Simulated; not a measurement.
# Si_Ga in Ga2O3 (C2/m), charge +1

Aim: the structure, spin and electronic states of Si_Ga in Ga2O3 (C2/m) with charge +1. The model is a cell of 120 host atoms with 1 Ga taken out and 1 Si put in.

Program: an electronic-structure code. Level of theory: plane-wave PAW DFT, r2SCAN; relaxation and single points of a defect supercell at fixed charge in a uniform background. Results are calculated unless marked as measured.

## (1) Starting point

The cell holds 120 atoms: 47 Ga, 72 O and 1 Si. Cell: a = 12.253 Å, b = 9.117 Å, c = 11.616 Å, α = 90.0°, β = 103.8°, γ = 90.0°. It derives from Ga2O3 (space group C2/m). Nearest the centre at fractional (0.591, 0.500, 0.397): Si48 at 0.00 Å, O78 at 1.83 Å, O90 at 1.84 Å, O50 at 1.84 Å, O56 at 1.87 Å, Ga88 at 3.04 Å, Ga8 at 3.04 Å, Ga42 at 3.28 Å. The cell carries charge +1.

Screening for the image-charge correction: ε∞ = (4.07, 4.18, 4.18), ε0 = principal values (10.78, 10.83, 13.86), computed on the host (DFPT, PBEsol, on the r2SCAN cell), and a cell off the functional's own equilibrium shifts the ionic part.

The cell's shortest repeat is 9.1 Å.

## (2) Geometry, r2SCAN

Random displacements of about 0.05 Å break the site symmetry at the start, so that the relaxation can reach a distorted minimum if there is one. Forces are taken at one point at (¼, ¼, ¼). The cell holds 1 electron fewer than the neutral one, with a uniform background that keeps it neutral on the whole.

qp1.relax/input.yaml reads:

```yaml
crystal:
  lattice:
    - [12.25319083, 0.0, -0.00523009]
    - [0.0, 9.11688287, 0.0]
    - [-2.76692459, 0.0, 11.28190484]
  atoms:
    - { symbol: Ga, position: [0.34129147, 0.0, 0.34277278] }
    - { symbol: Ga, position: [0.84129147, 0.16666667, 0.34277278] }
[... 2 atom lines left out ...]
    - { symbol: Ga, position: [0.4094761, 0.16666667, 0.10259635] }
[... 2 atom lines left out ...]
    - { symbol: Ga, position: [0.5905239, 0.16666667, 0.39740365] }
[... 1 atom line left out ...]
    - { symbol: O, position: [0.503746, 0.0, 0.37190185] }
[... 2 atom lines left out ...]
    - { symbol: O, position: [0.32666853, 0.16666667, 0.21823812] }
[... 2 atom lines left out ...]
    - { symbol: O, position: [0.67333147, 0.16666667, 0.28176188] }
[... 2 atom lines left out ...]
    - { symbol: O, position: [0.33580996, 0.16666667, 0.44544077] }
[... 18 atom lines left out ...]
    - { symbol: O, position: [0.66419004, 0.16666667, 0.55455923] }
[... 2 atom lines left out ...]
    - { symbol: Ga, position: [0.34129147, 0.33333333, 0.34277278] }
    - { symbol: Ga, position: [0.84129147, 0.5, 0.34277278] }
[... 1 atom line left out ...]
    - { symbol: Ga, position: [0.65870853, 0.33333333, 0.15722722] }
    - { symbol: Ga, position: [0.4094761, 0.5, 0.10259635] }
[... 2 atom lines left out ...]
    - { symbol: Si, position: [0.5905239, 0.5, 0.39740365] }
[... 1 atom line left out ...]
    - { symbol: O, position: [0.503746, 0.33333333, 0.37190185] }
    - { symbol: O, position: [0.496254, 0.33333333, 0.12809815] }
[... 1 atom line left out ...]
    - { symbol: O, position: [0.32666853, 0.5, 0.21823812] }
    - { symbol: O, position: [0.82666853, 0.33333333, 0.21823812] }
[... 1 atom line left out ...]
    - { symbol: O, position: [0.67333147, 0.5, 0.28176188] }
[... 1 atom line left out ...]
    - { symbol: O, position: [0.66419004, 0.5, 0.05455923] }
    - { symbol: O, position: [0.33580996, 0.5, 0.44544077] }
    - { symbol: O, position: [0.83580996, 0.33333333, 0.44544077] }
[... 3 atom lines left out ...]
    - { symbol: Ga, position: [0.65870853, 0.33333333, 0.65722722] }
    - { symbol: Ga, position: [0.4094761, 0.5, 0.60259635] }
    - { symbol: Ga, position: [0.9094761, 0.33333333, 0.60259635] }
[... 4 atom lines left out ...]
    - { symbol: O, position: [0.496254, 0.33333333, 0.62809815] }
[... 2 atom lines left out ...]
    - { symbol: O, position: [0.82666853, 0.33333333, 0.71823812] }
[... 1 atom line left out ...]
    - { symbol: O, position: [0.67333147, 0.5, 0.78176188] }
[... 1 atom line left out ...]
    - { symbol: O, position: [0.66419004, 0.5, 0.55455923] }
[... 2 atom lines left out ...]
    - { symbol: Ga, position: [0.34129147, 0.66666667, 0.34277278] }
    - { symbol: Ga, position: [0.84129147, 0.83333333, 0.34277278] }
[... 1 atom line left out ...]
    - { symbol: Ga, position: [0.65870853, 0.66666667, 0.15722722] }
    - { symbol: Ga, position: [0.4094761, 0.83333333, 0.10259635] }
[... 2 atom lines left out ...]
    - { symbol: Ga, position: [0.5905239, 0.83333333, 0.39740365] }
[... 1 atom line left out ...]
    - { symbol: O, position: [0.503746, 0.66666667, 0.37190185] }
    - { symbol: O, position: [0.496254, 0.66666667, 0.12809815] }
[... 1 atom line left out ...]
    - { symbol: O, position: [0.32666853, 0.83333333, 0.21823812] }
    - { symbol: O, position: [0.82666853, 0.66666667, 0.21823812] }
[... 1 atom line left out ...]
    - { symbol: O, position: [0.67333147, 0.83333333, 0.28176188] }
[... 2 atom lines left out ...]
    - { symbol: O, position: [0.33580996, 0.83333333, 0.44544077] }
    - { symbol: O, position: [0.83580996, 0.66666667, 0.44544077] }
[... 3 atom lines left out ...]
    - { symbol: Ga, position: [0.65870853, 0.66666667, 0.65722722] }
[... 1 atom line left out ...]
    - { symbol: Ga, position: [0.9094761, 0.66666667, 0.60259635] }
[... 4 atom lines left out ...]
    - { symbol: O, position: [0.496254, 0.66666667, 0.62809815] }
[... 2 atom lines left out ...]
    - { symbol: O, position: [0.82666853, 0.66666667, 0.71823812] }
[... 3 atom lines left out ...]
    - { symbol: O, position: [0.66419004, 0.83333333, 0.55455923] }
[... 1 atom line left out ...]
    - { symbol: O, position: [0.83580996, 0.66666667, 0.94544077] }
  host:
    repeats: [1, 3, 2]
    atoms:
      - { symbol: Ga, position: [0.34129147, 0.0, 0.68554557] }
      - { symbol: Ga, position: [0.84129147, 0.5, 0.68554557] }
      # ... 18 more atoms of the perfect host
total_charge: 1
basis:
  ecutwfc: 500
  xc_grid: 2
hamiltonian:
  xc: r2scan
  pseudopotentials: { kind: paw, paw: { folder: soft_1 } }
kpoints:
  mp_grid: { grid: [1, 1, 1], shift: [0.25, 0.25, 0.25] }
scf:
  occupations: { method: fixed }
  max_iter: 80
output:
  forces: true
  charged_corrections:
    epsilon: [4.07, 4.18, 4.18]
    static_epsilon: [[11.02, 0.0, -0.83], [0.0, 10.83, 0.0], [-0.83, 0.0, 13.62]]
    defect_position: [0.590524, 0.5, 0.397404]
relax:
  f_tol: 0.02
  max_steps: 80
  random_displacement: { amplitude: 0.05, seed: 638 }
checkpoint:
  write: "../qp1.relax.run"
  compress: false
  write_wavefunctions: true
  write_every: 100000
```

Command:

```sh
> dft run input.yaml --threads 32 --pin off --max-ram 56524MiB --backend cuda --events-out ev --progress --plain --runs-dir out --max-vram 78GiB
```

The log of the run:

```text
Engine: dft, aarch64-unknown-linux-gnu
[...]
Pseudopotential: Ga, paw, valence charge 13, recommended cutoff 500 eV (meta_gga), soft_1/Ga.paw
Pseudopotential: O, paw, valence charge 6, recommended cutoff 500 eV (meta_gga), soft_1/O.paw
Pseudopotential: Si, paw, valence charge 4, recommended cutoff 500 eV (meta_gga), soft_1/Si.paw
Functional definition: r2SCAN
[...]
Crystal: 120 atoms, lattice volume = 1260.180 Å³
Basis set: ecut = 500 eV, 32007 PW (Γ), exchange–correlation on 180×144×180 points (8 copies of the dense FFT grid, shifted against one another)
Bands: 643, of which v1, the nominal top of the filled ones, is band 523 counted from 1 (522 counted from 0)
[...]
k-points: 1
[...]
SCF iter   2: F=—  HF=-219795.995138 eV  |F-HF|=—  |Δ(HF+E_count)|=    2.59e1  Δρ=6.20e-2  dr2=2.47e1  dr2_τ=8.74e-1  ethr=3.10e-3  ⟨swp⟩=2.0  Hψ=1222  notcnv=0  defer=116
[...]
SCF 1 converged in 9 iterations: F = -219790.591769 eV  dr2 = 3.14e-6
[...]
relax step   1: F+E_penalty+E_count = -219790.59176882 eV  Δ(F+E_penalty+E_count) = +0.000e0 eV  max|allowed force component| = 4.158e0 eV/Å  Δτ_max = 0.0000 Å  (9 SCF iters, dr2 threshold 1.00e-5 eV, [...]
[...]
SCF iter   2: F=—  HF=-219793.986086 eV  |F-HF|=—  |Δ(HF+E_count)|=   2.45e-1  Δρ=6.77e-3  dr2=2.16e-1  dr2_τ=1.07e-2  ethr=9.73e-5  ⟨swp⟩=3.0  Hψ=1055  notcnv=0  defer=118
[...]
SCF iter   6: F=-219793.979557 eV  HF=-219793.979587 eV  |F-HF|=3.00e-5  |Δ(HF+E_count)|=   9.06e-5  Δρ=8.37e-5  dr2=6.79e-5  dr2_τ=6.75e-6  ethr=9.56e-9  ⟨swp⟩=2.0  Hψ=2220  notcnv=0
[...]
relax step   6: F+E_penalty+E_count = -219795.51790309 eV  Δ(F+E_penalty+E_count) = -1.041e-3 eV  max|allowed force component| = 1.736e-2 eV/Å  Δτ_max = 0.0028 Å  (7 SCF iters, accepted)
[...]
SCF 7 converged in 2 iterations: F = -219795.517903 eV  dr2 = 5.96e-9
[...]
SCF converged after 2 iterations
[...]
```

It took 10 s on 1 × NVIDIA GB200 with 32 threads of Arm Neoverse V2, shared host; peak memory 2.6 GiB; 32 s of CPU time.

The steps of the relaxation:

```csv
step,energy less that of the first step (eV),largest force component (eV/Å)
1,0.0000,4.1580
2,-3.3878,2.8902
3,-4.8501,0.7350
4,-4.9178,0.1487
5,-4.9251,0.0524
6,-4.9261,0.0174
```

The atoms that moved most (Å, from the sites as typed, ahead of the random displacement, the mean shift of all atoms taken out):

```csv
atom,dx,dy,dz,length
O56,-0.116,0.000,0.194,0.226
O90,0.101,-0.149,0.038,0.184
O50,0.101,0.149,0.038,0.184
O78,-0.047,0.000,-0.166,0.173
O99,0.083,-0.021,-0.012,0.087
O19,0.083,0.021,-0.012,0.087
O58,-0.048,0.000,0.039,0.062
O94,-0.046,-0.033,0.006,0.057
```

The largest force component ends at 0.0174 eV/Å, within the tolerance of 0.02 eV/Å. The energy fell by 4.93 eV, counted from the randomly displaced start.

Neighbours of Si48 at the end:

```csv
atom,distance (Å)
O78,1.647
O90,1.655
O50,1.655
O56,1.661
Ga8,3.019
Ga88,3.020
Ga42,3.274
O59,3.284
Ga104,3.297
Ga64,3.297
O100,3.308
O60,3.308
Ga81,3.344
```

## (3) Levels and charges at this geometry

The relaxed structure is kept and the sampling changed to a 2×2×2 shifted mesh. This run also reports how far each state near the gap is spread.

The sampling is now a 2×2×2 shifted mesh.

qp1.point/input.yaml reads:

```yaml
crystal:
  checkpoint: "../qp1.relax.run"
  host: checkpoint
total_charge: 1
basis:
  ecutwfc: 500
  xc_grid: 2
hamiltonian:
  xc: r2scan
  pseudopotentials: { kind: paw, paw: { folder: soft_1 } }
kpoints:
  mp_grid: { grid: [2, 2, 2], shift: [0.5, 0.5, 0.5] }
scf:
  occupations: { method: fermi_dirac, width: 0.01 }
  max_iter: 80
output:
  forces: true
  eigenvalues: true
  charged_corrections:
    epsilon: [4.07, 4.18, 4.18]
    static_epsilon: [[11.02, 0.0, -0.83], [0.0, 10.83, 0.0], [-0.83, 0.0, 13.62]]
    defect_position: [0.590524, 0.5, 0.397404]
  eigenstates: { localisation: true }
  populations: true
  band_densities: [{ bands: [v1, v1] }, { bands: [c1, c1] }]
  write_density: true
  write_potential: true
  volumetric_format: npy
checkpoint:
  read: "../qp1.relax.run"
  write: "../qp1.point.run"
  compress: false
  write_wavefunctions: false
  write_every: 100000
```

The log of the run:

```text
crystal.checkpoint: the structure is that of <dir>, a `relax` run, at its step 6: its result, under r2scan at a charge of 1 e; 120 atoms read, 0 with a starting moment; crystal.structure_sha256 for th [...]
[...]
Crystal: 120 atoms, lattice volume = 1260.180 Å³
Basis set: ecut = 500 eV, 32007 PW (Γ), exchange–correlation on 180×144×180 points (8 copies of the dense FFT grid, shifted against one another)
Bands: 643, of which v1, the nominal top of the filled ones, is band 523 counted from 1 (522 counted from 0)
[...]
SCF iter   2: F=—  HF=-219795.506361 eV  |F-HF|=—  |Δ(HF+E_count)|=   7.17e-4  Δρ=3.78e-5  dr2=4.53e-6  dr2_τ=3.19e-7  ethr=1.61e-9  ⟨swp⟩=1.2  Hψ=2573  notcnv=0
[...]
SCF iter   4: F=-219795.506360 eV  HF=-219795.506360 eV  |F-HF|=3.17e-9  |Δ(HF+E_count)|=   1.89e-7  Δρ=1.16e-6  dr2=1.07e-8  dr2_τ=7.31e-10  ethr=9.56e-12  ⟨swp⟩=12.0  Hψ=23383  notcnv=0
SCF 1 converged in 4 iterations: F = -219795.506360 eV  dr2 = 1.07e-8
[...]
SCF converged after 4 iterations
[...]
--- Löwdin populations: 120 sites ---
[...]
spilling = 0.002804 (of n_electrons = 1046.000000)
--- Band densities, each state counted as filled ---
[...]
```

Wall time 7 s (1 × NVIDIA GB200 with 32 threads); peak memory 3.9 GiB.

Under r2SCAN at a 2×2×2 shifted mesh the largest force component on this structure is 0.02 eV/Å.

States next to the filling edge at the first k-point, on the run's own zero (eigenstates.tsv). The participation number counts the atoms that a state is spread over, of 120; bands count from 0.

```csv
spin,band,energy (eV),occupation,participation,largest share on,share
both,517,7.472,2.00,17.3,O52,0.09
both,518,7.477,2.00,42.7,O9,0.05
both,519,7.507,2.00,11.6,O11,0.15
both,520,7.537,2.00,23.5,O72,0.07
both,521,7.547,2.00,28.9,O12,0.07
both,522,7.576,2.00,53.6,O39,0.04
both,523,11.518,0.00,117.5,Ga68,0.01
both,524,12.321,0.00,114.4,Ga68,0.02
both,525,12.495,0.00,114.2,Ga88,0.02
both,526,13.148,0.00,112.1,Ga68,0.02
both,527,13.473,0.00,101.0,Ga68,0.03
```

Under r2SCAN at the first k-point of a 2×2×2 shifted mesh, the highest filled state is spread over 54 of 120 atoms, and the lowest empty one, 3.94 eV above it, is spread over 117 of 120 atoms.

From the caveats of place-levels on the r2SCAN run of this state at a 2×2×2 shifted mesh, each cut to its opening words:

- charge +1: it parts from the run at its places by a charge that spreads by about 4.4 Å along one vector (1.6 Å or more is wide), by its potential at epsilon [4.07, 4.18, [...]
- charge +1: its displacements don't fall off away from the defect: farther atoms stand 0.012 Å off the host's places

## (4) What came out

| Item | Value |
| --- | --- |
| charge | +1 |
| total moment | none, the run has no spin polarisation |
| energy gained in the first finished relaxation of this state as set up | 4.93 eV, from the randomly displaced start |
| largest displacement from the ideal sites | 0.23 Å |
| neighbours of Si48 | O 1.65, O 1.65, O 1.65, O 1.66, Ga 3.02, Ga 3.02 Å |
| move of Si48 off its site | 0.02 Å |
| highest filled state at the first k-point | spread over 54 of 120 atoms |
| lowest empty state at the first k-point | 3.94 eV above it, spread over 117 of 120 atoms |

At charge +1 the cell relaxes by 4.93 eV from its start (a figure that depends in part on that start) in its first finished relaxation; after the last one (r2SCAN) atoms stand up to 0.23 Å from the ideal sites; at the first k-point the highest filled state is spread over 54 of 120 atoms and the lowest empty one lies 3.94 eV above it. place-levels (r2SCAN) holds charge +1 at 0 μB, and puts (+1/0) at 3.05 eV (with band filling) (no change of the lowest state) above the valence top, with a gap of 3.04 eV. The energy fell by 4.926 eV from the randomly displaced start; against the sites as typed, O56 ends farthest off, by 0.23 Å, once the mean shift is taken out. Against a neutral run at the same places, place-levels reads the difference in charge as wide (4.40 Å where it is widest against the cell, wide from 1.58 Å); the carrier so read can be that of either run. Keep in mind: r2SCAN makes the gap too small and tends to spread out bound carriers.

[Logs are printed without paths, hosts, clocks, repeated set-up lines and the standing remarks that a program may print on its own settings, such as how far it seeks lower states.]

[Hosts, paths, dates, database ids (printed as entryN), source tags and the programs' standing remarks are cut or masked in the printed files.]

[A defect's name tells the site on which it was built; relaxed atoms can leave that site.]

[For some hosts the program warned that the k-mesh of the response run may be too coarse for force constants and the static dielectric constant; such warnings are not shown here.]
